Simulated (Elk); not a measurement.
# Cubic boron arsenide: the rise of the dielectric function from a bootstrap long-range kernel

## Problem

The random-phase approximation (RPA) treats the electrons of a crystal as responding to their common electrostatic field and leaves out the attraction between an excited electron and its hole. In a semiconductor this attraction raises the dielectric function below the absorption edge, and with it the refractive index that an optical designer needs. A cheap way to include it is an exchange-correlation kernel −α/q², with α fixed by the response itself.

Take zincblende boron arsenide, with the nuclei held fixed, so that only the electrons respond. The gap of BAs is indirect. "Below the edge" here means below the least direct gap, where the calculation without phonons has no absorption apart from broadening.

| quantity | symbol | value | unit | origin |
| --- | --- | --- | --- | --- |
| origin of the cell | cell | measured (diffraction) | – | structure |
| k-point mesh of the calculation | k | 11×11×11 | – | setting of the run |
| Lorentzian broadening of the spectrum | η | 0.15 | eV | setting of the run |
| least direct gap on the mesh, scissors shift included | E_g^dir | 3.831 | eV | computed [1] |
| scissors shift in both calculations | Δ | 0 | eV | chosen condition |
| static RPA dielectric constant with local fields | ε_RPA(0) | 8.004 | – | computed [2] |
| photon energy below the edge | E_b | 2.68 | eV | chosen condition |
| RPA ε₁ there | ε_RPA(E_b) | 9.777 | – | computed [2] |
| static constant without local fields (independent particles) | ε_IP(0) | 8.548 | – | computed [2] |

[1] Computed: Elk 11.2.3, DFT, mBJ, all-electron APW+lo, Dirac cores, scalar-relativistic bands, ground state.

[2] Computed: Elk 11.2.3, DFT, mBJ, all-electron APW+lo, Dirac cores, scalar-relativistic bands, linear-response TDDFT, optical limit.

1. Find how the kernel changes the macroscopic dielectric function when it acts only on the long-wavelength component.
2. Fix α by the bootstrap condition and find the static rise over the RPA. How much does it matter whether the independent-particle or the RPA constant enters the condition?
3. Find the rise and the refractive index at 2.68 eV.
4. Can this kernel bind an exciton below the direct edge?

## The kernel acting on the head

In atomic units, the response without the long-range Coulomb term obeys

χ̄ = χ₀ + χ₀(v̄ + f_xc)χ̄,

ε = 1 − v₀χ̄₀₀, v₀ = 4π/q².

Here v̄ is the Coulomb interaction without its long-wavelength part v₀. The matrices run over reciprocal-lattice vectors, and the element with both vectors zero is called the head. The first approximation is to let f_xc = −α/q² act on the head alone. The local fields of the RPA are then kept, and the heads obey exactly

1/χ̄₀₀ = 1/χ̄₀₀,RPA − f_xc.

Inserting the dielectric functions gives

ε − 1 = (ε_RPA − 1) / [1 − (α/4π)(ε_RPA − 1)].

## Closing the loop at zero frequency

The bootstrap condition is f_xc = ε⁻¹(0)/χ₀(0). With x = ε_RPA(0) − 1 and x₀ = ε_IP(0) − 1, its head gives

α = 4π / [ε(0) x₀].

Elimination of α leads to

x₀ε² − (x + x₀ + x x₀)ε + x = 0.

The product of the roots is x/x₀, which is below one here. The smaller root is therefore below one and is rejected for a static dielectric constant. Division of the quadratic by x₀ε shows what sets the rise:

ε − ε_RPA = (x/x₀)(1 − 1/ε).

For large ε the rise tends to x/x₀, and to one full unit only if local fields are negligible.

The two susceptibilities are

x = 8.004 − 1 = 7.004,

x₀ = 8.548 − 1 = 7.548.

If ε_IP is replaced by ε_RPA, the quadratic becomes (ε − 1)² = εx, and

ε⁽¹⁾(0) = 1 + 7.004/2 + √(7.004²/4 + 7.004)

= 1 + 7.004/2 + √19.27

= 1 + 7.004/2 + 4.390 = 8.892.

With the independent-particle constant kept, the linear coefficient is

b = 7.004 + 7.548 + 7.004 × 7.548 = 67.42,

and the larger root is

ε(0) = [67.42 + √(67.42² − 4 × 7.004 × 7.548)] / (2 × 7.548)

= [67.42 + √4334] / (2 × 7.548)

= (67.42 + 65.83) / (2 × 7.548) = 8.827.

The choice of constant changes the answer by 0.065. The rise and the kernel strength, both dimensionless, are

δε = 8.827 − 8.004 = 0.823,

α = 4π / (8.827 × 7.548) = 0.189.

## Light below the direct edge

The same static α is now used at 2.68 eV, which lies 1.151 eV below the least direct gap on the mesh. The broadening of 0.15 eV is small against this distance, so ε can be treated as real:

ε(E_b) = 1 + (9.777 − 1) / [1 − 0.189 × (9.777 − 1)/(4π)]

= 1 + (9.777 − 1)/0.8680 = 11.11.

The rise over the RPA is 11.11 − 9.777 = 1.33, larger than at zero frequency because the kernel acts on a larger susceptibility. The refractive index is

n(E_b) = √11.11 = 3.333.

## The condition for a bound exciton

A bound state appears as a pole, where the denominator vanishes:

ε_c = 1 + 4π/α = 1 + 4π/0.189 = 67.5.

From 2.68 eV to the edge, the RPA susceptibility would have to grow more than sevenfold. At a three-dimensional band edge absorption sets in gradually from zero, so ε₁ stays finite there. In tetrahedral semiconductors it usually reaches a few tens at most. The kernel therefore strengthens the response near the edge but is not expected to bind an exciton. A real crystal can have a series of weakly bound states, which one static α cannot reproduce.

| step | symbol | value | unit |
| --- | --- | --- | --- |
| static RPA susceptibility | x | 7.004 | – |
| independent-particle susceptibility | x_0 | 7.548 | – |
| static constant, bootstrap with ε₀ ≈ ε_RPA | ε^(1)(0) | 8.892 | – |
| linear coefficient of the quadratic | b | 67.42 | – |
| static constant, bootstrap with ε₀ kept | ε(0) | 8.827 | – |
| strength of the kernel | α | 0.189 | – |
| rise over the RPA | δε | 0.823 | – |
| ε₁ at the chosen energy with the kernel | ε(E_b) | 11.11 | – |
| refractive index there | n(E_b) | 3.333 | – |
| RPA ε₁ needed for a bound exciton | ε_c | 67.5 | – |

## Comparison with the full matrix

The reference solves the matrix equation with the kernel on all reciprocal-lattice vectors, starting from the same mBJ bands. It tests the reduction to the head, not the agreement of the kernel with nature.

| quantity | estimate | reference | unit | estimate less reference |
| --- | --- | --- | --- | --- |
| static constant, against the full matrix solution with the kernel on all reciprocal-lattice vectors | 8.827 | 8.771 (a) | – | +0.056 (+0.6 %) |
| static constant with ε₀ ≈ ε_RPA, same reference | 8.892 | 8.771 (a) | – | +0.12 (+1.4 %) |
| rise over the RPA | 0.823 | 0.767 (a) | – | +0.056 (+7.3 %) |
| ε₁ below the edge | 11.11 | 11.02 (a) | – | +0.090 (+0.8 %) |

(a) Full calculation, as in [2].

The small error in the static constant is flattering, since most of that constant was put in as ε_RPA. The rise is the sharper test, and it comes out 7.3 % too large. The excess at 2.68 eV is about the same fraction of the rise there.

The kernel's diagonal elements on finite reciprocal-lattice vectors weaken the local fields. That would put the full result above the head-only one, opposite to what is found. The mixed elements, which join the head to the finite vectors, can account for the sign if the bootstrap kernel is taken as the whole matrix ε⁻¹ divided by the head of χ₀.

To see this, write P = −√v χ̄ √v for the RPA response, with head x, and let S be the sum of |P₀G|² over finite vectors G. To first order the kernel adds Pε⁻¹P/x₀ to P. The mixed elements of ε⁻¹ are −P₀G/ε, so the part beyond the head is

δε ≈ (S/x₀)(g − 2x/ε).

Here g is an average of ε⁻¹ over the finite vectors and lies between zero and one, while 2x/ε is about 1.6. The correction is therefore negative. The local-field lowering x₀ − x, about 0.5, sets the scale of S, which makes the correction a few hundredths to a tenth. This argued estimate has the sign and size of the static miss.

## Use in an optical design

In the head-only estimate the kernel raises the dielectric function of BAs over the RPA by about 10 % at zero frequency and 14 % at 2.68 eV. A designer would use the index to choose an antireflection layer or to turn interference fringes into a film thickness. Since n = √ε, the 0.8 % miss at 2.68 eV becomes only 0.4 % in n.

The larger doubt lies in the RPA input. An error of roughly 5 % is usual at this level for a semiconductor; it passes almost unchanged into ε and gives 2 to 3 % in n. A first antireflection design can bear that, as can a film thickness wanted to a few per cent. Counting fringes of high order cannot: at about the twentieth order the error reaches half a fringe. At 2.68 eV the photon energy also exceeds the indirect gap, so a thick crystal needs a measured absorption coefficient besides this index.

Wall times in the study that this comes from, which may hold more runs than are used here (Elk, BAs, 2 atoms, k-mesh 11×11×11), all on 4 threads of Arm Neoverse V1, shared host:

| run | level | local-field cutoff | runs | wall time |
| --- | --- | --- | --- | --- |
| SCF | LDA, LAPW | – | 1 | 15 s |
| SCF | PBE, LAPW | – | 1 | 16 s |
| SCF | mBJ, LAPW | – | 1 | 37 s |
| – | mBJ, LAPW | 2 1/bohr | 2 | 2.5 min each |
| SCF | mBJ, LAPW, spin-orbit | – | 1 | 38 s |

[Starting structures of one or more of these runs were taken from the Crystallography Open Database.]
